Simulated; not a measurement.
# HfNCl (layers cut from the bulk crystal): the gap up the ladder of methods

Aim: the gap of HfNCl (layers cut from the bulk crystal) at several levels of theory on one structure, with the time that each takes.

Main program and level: unnamed code; density functionals, hybrids and G0W0, plane waves, PAW.

### 1. The structure

The cell holds 6 atoms: 2 Cl, 2 Hf and 2 N. Cell: a = 3.575 Å, b = 3.575 Å, c = 35.700 Å, α = 90.0°, β = 90.0°, γ = 120.0°. It derives from HfNCl. Vacuum lies along c.

The structure was relaxed with PBE-D3(BJ). At the settings of the band run the largest force is still 0.10 eV/Å. The runs that relaxed it are not among those shown. Spin-orbit coupling is left out unless a step names it. The Coulomb interaction is cut off across the vacuum.

The logs state that the PAW files were generated under PBE.

### 2. PBE on the 6×6×1 mesh

Levels along a band path and on the mesh show where this functional puts the band edges.

This step: DFT, PBE, plane waves, PAW; PAW set soft_1.

input.yaml

```yaml
crystal:
  lattice:
    - [3.5745666342, 0.0, 0.0]
    - [-1.7872833171, 3.0956655128, 0.0]
    - [0.0, 0.0, 35.7]
  atoms:
    - { symbol: Cl, position: [0.6085988833, 0.3914011167, 0.4126051116] }
    - { symbol: Hf, position: [0.9419322167, 0.0580677833, 0.4633982481] }
    - { symbol: "N", position: [0.27526555, 0.72473445, 0.4759285467] }
    - { symbol: "N", position: [0.9419322167, 0.0580677833, 0.5240714533] }
    - { symbol: Hf, position: [0.27526555, 0.72473445, 0.5366017519] }
    - { symbol: Cl, position: [0.6085988833, 0.3914011167, 0.5873948884] }
  periodic: [true, true, false]
kpoints:
  mp_grid: { grid: [6, 6, 1] }
  band_path:
    path:
      - [0, 0, 0]
      - [0.5, 0, 0]
      - [0.3333333333333, 0.3333333333333, 0]
      - [0, 0, 0]
    npoints: 10
hamiltonian:
  xc: pbe
  pseudopotentials: { kind: paw, paw: { folder: soft_1 } }
scf:
  occupations: { method: fermi_dirac, width: 0.02 }
  n_extra_bands: 6
output:
  eigenvalues: true
  forces: true
  stress: true
  write_density: true
  write_potential: true
  elf: true
  volumetric_format: npy
```

The run is started by

```console
$ dft run input.yaml --threads 4 --pin off --max-ram 17510MiB --backend cpu --events-out ev --progress --plain --runs-dir out
```

Numbers of over 12 decimals in the logs are rounded to 6 here.

The program printed:

```text
scf.n_extra_bands = 6 over 38 filled bands (N_el = 76.0): the run solves 44 bands
Engine: dft, aarch64-unknown-linux-gnu
Pseudopotentials: kind: paw
Pseudopotential: Cl, paw, valence charge 7, recommended cutoff 420 eV (normal), soft_1/Cl.paw
Pseudopotential: Hf, paw, valence charge 26, recommended cutoff 420 eV (normal), soft_1/Hf.paw
Pseudopotential: N, paw, valence charge 5, recommended cutoff 420 eV (normal), soft_1/N.paw
Functional definition: PBE
  parameter kappa = 0.804
  parameter beta = 0.066725
  exchange = pbe_x(kappa = kappa, mu = beta*pi^2/3)
  correlation = pbe_c(beta = beta)
Crystal: 6 atoms, lattice volume = 395.044 Å³
Basis set: ecut = 420 eV, 7613 PW (Γ), exchange–correlation on 48×48×480 points (8 copies of the dense FFT grid, shifted against one another)
Bands: 44, of which v1, the nominal top of the filled ones, is band 38 counted from 1 (37 counted from 0)
Symmetry: 12 space group operations
Space group: P-3m1 (ITA 164), of the structure as read, at distance tolerance 7.3e-5 Å
k-points: 7 of 36
Non-local potential: Cl, projectors of the file, l = 0: 2, l = 1: 2, l = 2: 1
Non-local potential: Hf, projectors of the file, l = 0: 3, l = 1: 2, l = 2: 2, l = 3: 3
Non-local potential: N, projectors of the file, l = 0: 2, l = 1: 2, l = 2: 1
PAW form: soft (Blöchl's): semilocal exchange-correlation on the pseudo side does not see the compensation charge
PAW one-centre angular grid: Cl, 110 points (default); XC on 64 Gauss nodes
PAW one-centre angular grid: Hf, 590 points (default); XC on 64 Gauss nodes
PAW one-centre angular grid: N, 110 points (default); XC on 64 Gauss nodes
Initial density: superposition of atomic densities (neutral atoms: chi_scale 0, normalization atom)
Initial wavefunctions: pseudopotential atomic-orbital guess
Functional: x = pbe(κ = 0.804, μ = 0.219515), c = pbe(β = 0.066725)
SCF iter   1: F=—  HF=-34389.671643 eV  |F-HF|=—  |Δ(HF+E_count)|=         —  Δρ=7.14e-2  dr2=2.79e1  ethr=3.10e-3  ⟨swp⟩=11.6  Hψ=1864  notcnv=0
preconditioner: auto → Resta (q_TF=auto, 2.073 Å⁻¹)  ε∞=2.0  [insulator: Δε(μ)=2.887 eV  Ē_g=16.246 eV  σ=0.020 eV  W_gap=1.00  n_scr=52 (ndim 8)  ℏωp=15.9 eV  f_vac=0.739  D(μ)=0.00/eV (n_scr^D=0)  ε∞_Penn≈2.0  vacuum switching on, ρ_ref=1.9e-2 e/Å³]
SCF iter   2: F=—  HF=-34383.575756 eV  |F-HF|=—  |Δ(HF+E_count)|=    6.10e0  Δρ=4.10e-2  dr2=5.81e0  ethr=3.10e-3  ⟨swp⟩=5.1  Hψ=945  notcnv=0  defer=12
SCF iter   3: F=—  HF=-34382.370285 eV  |F-HF|=—  |Δ(HF+E_count)|=    1.21e0  Δρ=1.14e-2  dr2=3.94e-1  ethr=3.10e-3  ⟨swp⟩=3.7  Hψ=802  notcnv=0  defer=11
SCF iter   4: F=—  HF=-34382.347832 eV  |F-HF|=—  |Δ(HF+E_count)|=   2.25e-2  Δρ=3.58e-3  dr2=9.80e-2  ethr=5.19e-4  ⟨swp⟩=3.7  Hψ=619  notcnv=0  defer=11
SCF iter   5: F=—  HF=-34382.336262 eV  |F-HF|=—  |Δ(HF+E_count)|=   1.16e-2  Δρ=1.29e-3  dr2=9.17e-3  ethr=1.29e-4  ⟨swp⟩=4.6  Hψ=686  notcnv=0  defer=11
SCF iter   6: F=—  HF=-34382.333347 eV  |F-HF|=—  |Δ(HF+E_count)|=   2.91e-3  Δρ=5.20e-4  dr2=1.33e-3  ethr=1.21e-5  ⟨swp⟩=3.4  Hψ=801  notcnv=0  defer=11
SCF iter   7: F=—  HF=-34382.333261 eV  |F-HF|=—  |Δ(HF+E_count)|=   8.60e-5  Δρ=3.04e-4  dr2=6.52e-4  ethr=1.75e-6  ⟨swp⟩=2.9  Hψ=687  notcnv=0  defer=11
SCF iter   8: F=—  HF=-34382.333135 eV  |F-HF|=—  |Δ(HF+E_count)|=   1.26e-4  Δρ=9.61e-5  dr2=5.18e-5  ethr=8.58e-7  ⟨swp⟩=2.9  Hψ=587  notcnv=0  defer=11
SCF iter   9: F=—  HF=-34382.333264 eV  |F-HF|=—  |Δ(HF+E_count)|=   1.29e-4  Δρ=1.57e-5  dr2=9.28e-7  ethr=6.82e-8  ⟨swp⟩=3.4  Hψ=733  notcnv=0  defer=11
SCF iter  10: F=-34382.333264 eV  HF=-34382.333264 eV  |F-HF|=1.31e-8  |Δ(HF+E_count)|=   9.58e-8  Δρ=5.08e-6  dr2=6.36e-8  ethr=1.32e-10  ⟨swp⟩=28.1  Hψ=4611  notcnv=0
SCF 1 converged in 10 iterations: F = -34382.333264 eV  dr2 = 6.36e-8
[...]
NSCF: frozen V_eff on 31 k-points
SCF converged after 10 iterations
Free energy (F): -34382.333264 eV
Harris-Foulkes:  -34382.333264 eV  (|F-HF|=1.31e-8)
Internal energy: -34382.333264 eV  (E = F + TS)
E sigma→0 (E₀):  -34382.333264 eV
Fermi energy:    -5.528271 eV
--- Per-component energies (eV) ---
  E_band       = -1586.220050
  E_kinetic    = 1377.309953
  E_local      = -338379.075381  (includes V_loc(G=0)·N_el)
  E_nonlocal   = 256.054080
  E_hartree    = 168111.032264
  E_xc         = -867.722890
  E_vxc        = -894.477880  (∫ρ·V_xc dr)
  E_paw        = -16971.247476  (= ΣΔE_a)
  E_vpaw       = -168.099283  (= ΣTr[D̂ρ^β])
  E_aug_tail   = 0.002032  (compensation charges beyond the density's cutoff)
  E_ewald      = 152091.314154
  E_smearing   = -0.000000  (= −TS)
  E_closure    = -0.000000  (closes the sum)
  Σ components = -34382.333264   (vs F -34382.333264, Δ=0.00e0)
--- Forces (eV/Å), atoms counted from 1 ---
  atom   1  Cl     0.00000000    -0.00000000    -0.09664519
  atom   2  Hf     0.00000000    -0.00000000    -0.07326777
  atom   3  N      0.00000000     0.00000000    -0.02404244
  atom   4  N     -0.00000000    -0.00000000     0.02404244
  atom   5  Hf     0.00000000     0.00000000     0.07326777
  atom   6  Cl    -0.00000000     0.00000000     0.09664519
  max |Σ_I F_I| component: 3.70e-17 eV/Å
--- 2D stress c σ (N/m, compression-positive) ---
        2.123264       0.000000       0.000000
        0.000000       2.123264       0.000000
        0.000000       0.000000       0.000000
  P = ½ c Tr σ = 2.1233 N/m
--- Band table (eV; the first three rows and the last of 7) ---
  k-point 0: bands = [... 34 lower, -7.9932, -7.9464, -7.9464, -6.7068, -3.1974, -3.1974, -2.7175, -2.0834, ... 2 higher]
  k-point 1: bands = [... 34 lower, -8.3624, -8.3298, -7.9856, -6.8453, -3.0339, -3.0186, -2.4751, -1.8679, ... 2 higher]
  k-point 2: bands = [... 34 lower, -8.6345, -8.1818, -7.8216, -7.2131, -2.6826, -2.6552, -2.0884, -1.4986, ... 2 higher]
  k-point 6: bands = [... 34 lower, -8.8953, -7.9924, -7.9924, -6.8753, -4.3360, -3.1445, -1.3778, -1.3778, ... 2 higher]
```

Wall time 5.5 s (4 threads of Arm Neoverse V2, shared host); peak memory 0.81 GiB; 21 s of CPU time.

This step gave:

| Item | Value |
| --- | --- |
| filled bands | 38 |
| gap | 2.369 eV |
| valence top at | k = (0.050, 0.000, 0.000) |
| conduction bottom at | K |
| least direct gap | 2.539 eV |
| cell height | 35.7 Å |
| thickness between outer atoms | 6.240 Å |
| ionisation potential (top face) | 6.705 eV |
| electron affinity (top face) | 4.336 eV |

Over mesh and path the gap is 2.369 eV, from k = (0.050, 0.000, 0.000) to k = (0.333, 0.333, 0.000). The least direct gap found is 2.539 eV, at k = (0.333, 0.333, 0.000).

### 3. PBE+SOC on the 9×9×1 mesh

This run has two-component orbitals with spin-orbit coupling.

This step: DFT, PBE with spin-orbit coupling, plane waves, PAW; PAW set soft_1.

Changes to input.yaml since step 2:

```diff
@@ -14,3 +14,3 @@
 kpoints:
-  mp_grid: { grid: [6, 6, 1] }
+  mp_grid: { grid: [9, 9, 1] }
   band_path:
@@ -24,6 +24,9 @@
   xc: pbe
-  pseudopotentials: { kind: paw, paw: { folder: soft_1 } }
+  pseudopotentials: { kind: paw_fr, paw: { folder: soft_1 } }
 scf:
-  occupations: { method: fermi_dirac, width: 0.02 }
-  n_extra_bands: 6
+  occupations: { method: fixed }
+  n_extra_bands: 12
+magnetization:
+  noncollinear: true
+  spin_orbit: true
 output:
@@ -32,5 +35 @@
   stress: true
-  write_density: true
-  write_potential: true
-  elf: true
-  volumetric_format: npy
```

The program printed:

```text
[...]
non-collinear run that drives no moment, with spin-orbit: no starting moment large enough to seed its density (crystal.atoms[].spin), no starting occupations that ask for one, no magnetisation constraint and no magnetic field, so the semilocal B_xc is pinned to zero
Crystal: 6 atoms, lattice volume = 395.044 Å³
Basis set: ecut = 420 eV, 7613 PW (Γ), exchange–correlation on 48×48×480 points (8 copies of the dense FFT grid, shifted against one another)
Bands: 88, of which v1, the nominal top of the filled ones, is band 76 counted from 1 (75 counted from 0)
Symmetry: 12 space group operations + 12 with time reversal
[...]
k-points: 12 of 81
Projection manifold: j_resolved (fully-relativistic pseudo-atomic orbitals)
[...]
atom   2  Hf     0.00000000    -0.00000000    -0.05326184
  atom   3  N     -0.00000000     0.00000000    -0.02967585
  atom   4  N      0.00000000    -0.00000000     0.02967585
  atom   5  Hf     0.00000000     0.00000000     0.05326184
  atom   6  Cl     0.00000000     0.00000000     0.09142043
  max |Σ_I F_I| component: 2.78e-17 eV/Å
--- 2D stress c σ (N/m, compression-positive) ---
        1.911891       0.000000       0.000000
        0.000000       1.911891       0.000000
        0.000000       0.000000       0.000000
  P = ½ c Tr σ = 1.9119 N/m
--- Band table (eV; the first three rows and the last of 12) ---
  k-point 0: bands = [... 72 lower, -7.8781, -7.8781, -6.7017, -6.7017, -3.2502, -3.2502, -3.1451, -3.1451, ... 8 higher]
  k-point 1: bands = [... 72 lower, -7.9433, -7.9433, -6.7374, -6.7374, -3.1469, -3.1469, -3.0703, -3.0703, ... 8 higher]
  k-point 2: bands = [... 72 lower, -8.0025, -8.0025, -6.9863, -6.9863, -2.9264, -2.9264, -2.9110, -2.9110, ... 8 higher]
  k-point 11: bands = [... 72 lower, -7.9749, -7.9749, -6.8659, -6.8659, -4.3466, -4.3466, -3.1146, -3.1146, ... 8 higher]
[key lines of the parts left out:]
SCF converged after 10 iterations
Magnetization: |M| = 0.0000 μB,  M = (+0.0000, +0.0000, +0.0000) μB
Free energy (F): -34419.621802 eV
Fermi energy:    -6.701656 eV
```

The job ended after 78 s (4 threads; peak memory 2.3 GiB; 5.1 min of CPU time).

This step gave:

| Quantity | Value |
| --- | --- |
| filled bands | 76 |
| gap | 2.354 eV |
| valence top at | k = (0.050, 0.000, 0.000) |
| conduction bottom at | K |
| least direct gap | 2.519 eV |
| cell height | 35.7 Å |
| thickness between outer atoms | 6.240 Å |
| ionisation potential (top face) | 6.700 eV |
| electron affinity (top face) | 4.347 eV |

Over mesh and path the gap is 2.354 eV, from k = (0.050, 0.000, 0.000) to k = (0.333, 0.333, 0.000). The least direct gap found is 2.519 eV, at k = (0.333, 0.333, 0.000). PBE+SOC against PBE: 2.354 − 2.369 = −0.015 eV. The runs also differ in mesh (6×6×1 and 9×9×1), so how much of this comes from spin-orbit coupling alone is not known.

### 4. r2SCAN on the 9×9×1 mesh

r2SCAN is a meta-GGA: it depends on the kinetic-energy density as well as on the density and its gradient.

This step: DFT, r2SCAN, plane waves, PAW; PAW set soft_1.

Changes to input.yaml since step 3:

```diff
@@ -17,16 +17,13 @@
     path:
-      - [0, 0, 0]
-      - [0.5, 0, 0]
-      - [0.3333333333333, 0.3333333333333, 0]
-      - [0, 0, 0]
-    npoints: 10
+      - [0.0, 0.0, 0.0]
+      - [0.5, 0.0, 0.0]
+      - [0.3333333333, 0.3333333333, 0.0]
+      - [0.05, 0.0, 0.0]
+    npoints: 1
 hamiltonian:
-  xc: pbe
-  pseudopotentials: { kind: paw_fr, paw: { folder: soft_1 } }
+  xc: r2scan
+  pseudopotentials: { kind: paw, paw: { folder: soft_1 } }
 scf:
   occupations: { method: fixed }
-  n_extra_bands: 12
-magnetization:
-  noncollinear: true
-  spin_orbit: true
+  n_extra_bands: 6
 output:
@@ -35 +32,5 @@
   stress: true
+  write_density: true
+  write_potential: true
+  elf: true
+  volumetric_format: npy
```

The program printed:

```text
[...]
Crystal: 6 atoms, lattice volume = 395.044 Å³
Basis set: ecut = 500 eV, 10151 PW (Γ), exchange–correlation on 108×108×1080 points (64 copies of the dense FFT grid, shifted against one another)
Bands: 44, of which v1, the nominal top of the filled ones, is band 38 counted from 1 (37 counted from 0)
Symmetry: 12 space group operations
[...]
k-points: 12 of 81
[...]
k-point 0: bands = [... 34 lower, -8.3828, -8.3472, -8.3472, -6.9710, -3.0814, -3.0814, -2.5966, -1.9616, ... 2 higher]
  k-point 1: bands = [... 34 lower, -8.6170, -8.5708, -8.3435, -7.0228, -2.9980, -2.9880, -2.5290, -1.8559, ... 2 higher]
  k-point 2: bands = [... 34 lower, -8.8854, -8.6931, -8.3892, -7.2874, -2.8044, -2.7954, -2.1559, -1.6142, ... 2 higher]
  k-point 11: bands = [... 34 lower, -9.2788, -8.3483, -8.3483, -7.2033, -4.3133, -3.0657, -1.2334, -1.2334, ... 2 higher]
[key lines of the parts left out:]
SCF converged after 10 iterations
Free energy (F): -34416.983918 eV
Fermi energy:    -6.970979 eV
P = ½ c Tr σ = -0.1614 N/m
```

Run time: 14 s. Hardware: 4 threads; peak memory 1.6 GiB.

Numbers from this step:

| Item | Value |
| --- | --- |
| gap | 2.658 eV |
| valence top at | Γ |
| conduction bottom at | K |
| least direct gap | 2.890 eV |
| ionisation potential (top face) | 6.971 eV |
| electron affinity (top face) | 4.313 eV |

Over mesh and listed points the gap is 2.658 eV, from k = Γ to k = (0.333, 0.333, 0.000). The least direct gap found is 2.890 eV, at k = (0.333, 0.333, 0.000). r2SCAN against PBE: 2.658 − 2.369 = +0.289 eV. The runs also differ in mesh (6×6×1 and 9×9×1) and plane-wave cutoff (420 eV and 500 eV), and the valence top lies at another k point, so how much of this comes from the functional alone is not known. The program's warnings for this run: xc potential rough in thin density.

### 5. HSE06 on the 6×6×1 mesh

HSE06 mixes in a quarter of exact exchange at short range.

This step: DFT, HSE06, plane waves, PAW; PAW set soft_1.

Changes to input.yaml since step 4:

```diff
@@ -14,3 +14,3 @@
 kpoints:
-  mp_grid: { grid: [9, 9, 1] }
+  mp_grid: { grid: [6, 6, 1] }
   band_path:
@@ -23,3 +23,3 @@
 hamiltonian:
-  xc: r2scan
+  xc: hse06
   pseudopotentials: { kind: paw, paw: { folder: soft_1 } }
@@ -28,9 +28,4 @@
   n_extra_bands: 6
+  convergence: { dr2_threshold: 1.0e-10 }
 output:
   eigenvalues: true
-  forces: true
-  stress: true
-  write_density: true
-  write_potential: true
-  elf: true
-  volumetric_format: npy
```

The program printed:

```text
[...]
davidson cushion auto → on  (no smearing: the cushion is to keep the highest requested band from converging to the state above it; pin scf.eigensolver.cushion to override)
Crystal: 6 atoms, lattice volume = 395.044 Å³
Basis set: ecut = 420 eV, 7613 PW (Γ)
Bands: 44, of which v1, the nominal top of the filled ones, is band 38 counted from 1 (37 counted from 0)
Symmetry: 12 space group operations
[...]
k-points: 7 of 36
[...]
k-point 0: bands = [... 34 lower, -8.9285, -8.8986, -8.8986, -7.4370, -2.7102, -2.7102, -2.4427, -1.4942, ... 2 higher]
  k-point 1: bands = [... 34 lower, -9.2987, -9.2889, -8.9215, -7.6108, -2.5887, -2.5340, -2.0270, -1.2586, ... 2 higher]
  k-point 2: bands = [... 34 lower, -9.5987, -9.1020, -8.7067, -8.0366, -2.2319, -2.1499, -1.5918, -0.8568, ... 2 higher]
  k-point 6: bands = [... 34 lower, -9.8980, -8.9084, -8.9084, -7.7026, -4.0591, -2.7177, -0.7911, -0.7911, ... 2 higher]
  the weakly bound empty levels are not read free of the cell's end (exact_exchange)
[key lines of the parts left out:]
Free energy (F): -34384.503743 eV
Fermi energy:    -7.437041 eV
```

Run time: 1.9 min. Hardware: 4 threads; peak memory 6.4 GiB; 7 min of CPU time.

Numbers from this step:

```yaml
gap: 3.378 eV
valence_top_at: Γ
conduction_bottom_at: K
least_direct_gap: 3.644 eV
ionisation_potential_top_face: 7.437 eV
electron_affinity_top_face: 4.059 eV
exact_exchange_fraction: 0.25
```

Over mesh and listed points the gap is 3.378 eV, from k = Γ to k = (0.333, 0.333, 0.000). The least direct gap found is 3.644 eV, at k = (0.333, 0.333, 0.000). HSE06 against PBE: 3.378 − 2.369 = +1.009 eV. Mesh, set of files and cutoff are the same, but the valence top lies at another k point, so this need not be the shift of one pair of states.

### 6. PBE0 on the 6×6×1 mesh

PBE0 mixes in a quarter of exact exchange at all distances.

This step: DFT, PBE0, plane waves, PAW; PAW set soft_1.

Changes to input.yaml since step 5:

```diff
@@ -23,3 +23,3 @@
 hamiltonian:
-  xc: hse06
+  xc: pbe0
   pseudopotentials: { kind: paw, paw: { folder: soft_1 } }
@@ -28,4 +28,7 @@
   n_extra_bands: 6
-  convergence: { dr2_threshold: 1.0e-10 }
 output:
   eigenvalues: true
+  write_density: true
+  write_potential: true
+  elf: true
+  volumetric_format: npy
```

The program printed:

```text
[...]
Crystal: 6 atoms, lattice volume = 395.044 Å³
Basis set: ecut = 420 eV, 7613 PW (Γ)
Bands: 44, of which v1, the nominal top of the filled ones, is band 38 counted from 1 (37 counted from 0)
Symmetry: 12 space group operations
[...]
k-points: 7 of 36
[...]
SCF iter   8: F=-34382.337006 eV  HF=-34382.337145 eV  |F-HF|=1.39e-4  |Δ(HF+E_count)|=   2.24e-4  Δρ=1.53e-4  dr2=1.64e-4  ethr=1.62e-6  ⟨swp⟩=3.1  Hψ=711  notcnv=0
[...]
k-point 0: bands = [... 34 lower, -9.3187, -9.2885, -9.2885, -7.8115, -2.3455, -2.3455, -2.0992, -1.1185, ... 2 higher]
  k-point 1: bands = [... 34 lower, -9.6933, -9.6842, -9.3114, -7.9905, -2.2264, -2.1673, -1.6638, -0.8808, ... 2 higher]
  k-point 2: bands = [... 34 lower, -9.9979, -9.4950, -9.0968, -8.4227, -1.8647, -1.7798, -1.2205, -0.4768, ... 2 higher]
  k-point 6: bands = [... 34 lower, -10.2929, -9.3013, -9.3013, -8.0913, -3.7062, -2.3572, -0.4139, -0.4139, ... 2 higher]
  the weakly bound empty levels are not read free of the cell's end (exact_exchange)
[key lines of the parts left out:]
Free energy (F): -34380.442309 eV
Fermi energy:    -7.811456 eV
```

Wall time 2 min (4 threads); peak memory 6.3 GiB; 7.6 min of CPU time.

This step gave:

```
gap                             : 4.105 eV
valence top at                  : Γ
conduction bottom at            : K
least direct gap                : 4.385 eV
ionisation potential (top face) : 7.811 eV
electron affinity (top face)    : 3.706 eV
exact-exchange fraction         : 0.25
```

Over mesh and listed points the gap is 4.105 eV, from k = Γ to k = (0.333, 0.333, 0.000). The least direct gap found is 4.385 eV, at k = (0.333, 0.333, 0.000). PBE0 against HSE06: 4.105 − 3.378 = +0.727 eV, with the same mesh, files and cutoff, and both edges at the same k points. The program's warnings for this run: xc potential rough in thin density.

(Continued in part 2 of 2.)

[Paths, hosts, dates, memory and timing lines, banners, echoed tables and standing remarks are left out of the program output.]

[Logs are printed without paths, hosts, clocks, repeated set-up lines and the standing remarks that a program may print on its own settings, such as how far it seeks lower states.]

[Runs of the session that timed out or met a known fault of the program may be left out.]

[Cells called generated may have been cut or substituted from an entry of the Crystallography Open Database or the Materials Project.]

[Hosts, paths, dates, database ids (printed as entryN), source tags and the programs' standing remarks are cut or masked in the printed files.]
